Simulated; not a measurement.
System: CrSe2, space group P-3m1.

```yaml
crystal:
  lattice:
    - [3.52807, 0.00000, 0.00000]
    - [-1.76403, 3.05539, 0.00000]
    - [0.00000, 0.00000, 11.54605]
  atoms:
    - { symbol: Cr, position: [0.00000, 0.00000, 0.00000] }
    - { symbol: Cr, position: [0.00000, 0.00000, 0.50000] }
    - { symbol: Se, position: [0.66667, 0.33333, 0.37643] }
    - { symbol: Se, position: [0.66667, 0.33333, 0.87643] }
    - { symbol: Se, position: [0.33333, 0.66667, 0.12357] }
    - { symbol: Se, position: [0.33333, 0.66667, 0.62357] }
```

Computed with an electronic-structure code: PBE with U = 3.5 eV on Cr d; plane-wave spin-polarised DFT, collinear, PAW, self-consistent single point; PAW set soft_1. Settings: cutoff 420 eV, 8×8×2 k-mesh, Fermi-Dirac occupations, smearing width 0.05 eV, search for lower states off, initial order antiferro q=(0,0,1/2) +-, supercell matrix ([1, 0, 0], [0, 1, 0], [0, 0, 2]), start orbitals matrices of the lowest run so far, PAW set soft 1, starting moments 3 -3 0 0 0 0 μB. Functional: PBE with U = 3.5 eV on Cr d. The cell is a computed entry of a database, at its computed volume; whether it is the phase that this substance takes at low temperature was not checked, so the results belong to this structure alone. The program's own search for lower states was off in the run that this rests on. This state has no gap, for one spin at least.

Question: Predict the site moment.

Opposed moments of equal size cancel, so the cell has no net moment. Symmetry leaves 2 kinds of site among the 6 atoms, and equivalent atoms carry values of equal size. Of the site moment by atom, the largest in size is 3.00 μB, on Cr1.

Site moment by atom:

```tsv
atom	site moment (μB)
Cr1	3.00
Cr2	-3.00
Se3	0.26
Se4	-0.26
Se5	-0.26
Se6	0.26
```

The run (SCF, PBE+U, spin-polarised, CrSe2, 6 atoms, k-mesh 8×8×2, cutoff 420 eV) took 1.4 s on 4 threads of AMD EPYC 9R45 (Zen 5), shared host.

[Logs and program files are shortened in this print: banners, set-up blocks, solver, clock and traceback lines can be left out without a mark of their own.]

[Logs are printed without paths, hosts, clocks, repeated set-up lines and the standing remarks that a program may print on its own settings, such as how far it seeks lower states.]

[Hosts, paths, dates, database ids (printed as entryN), source tags and the programs' standing remarks are cut or masked in the printed files.]

[Where a cell is said to come from a database of computed structures, the database is the Materials Project.]
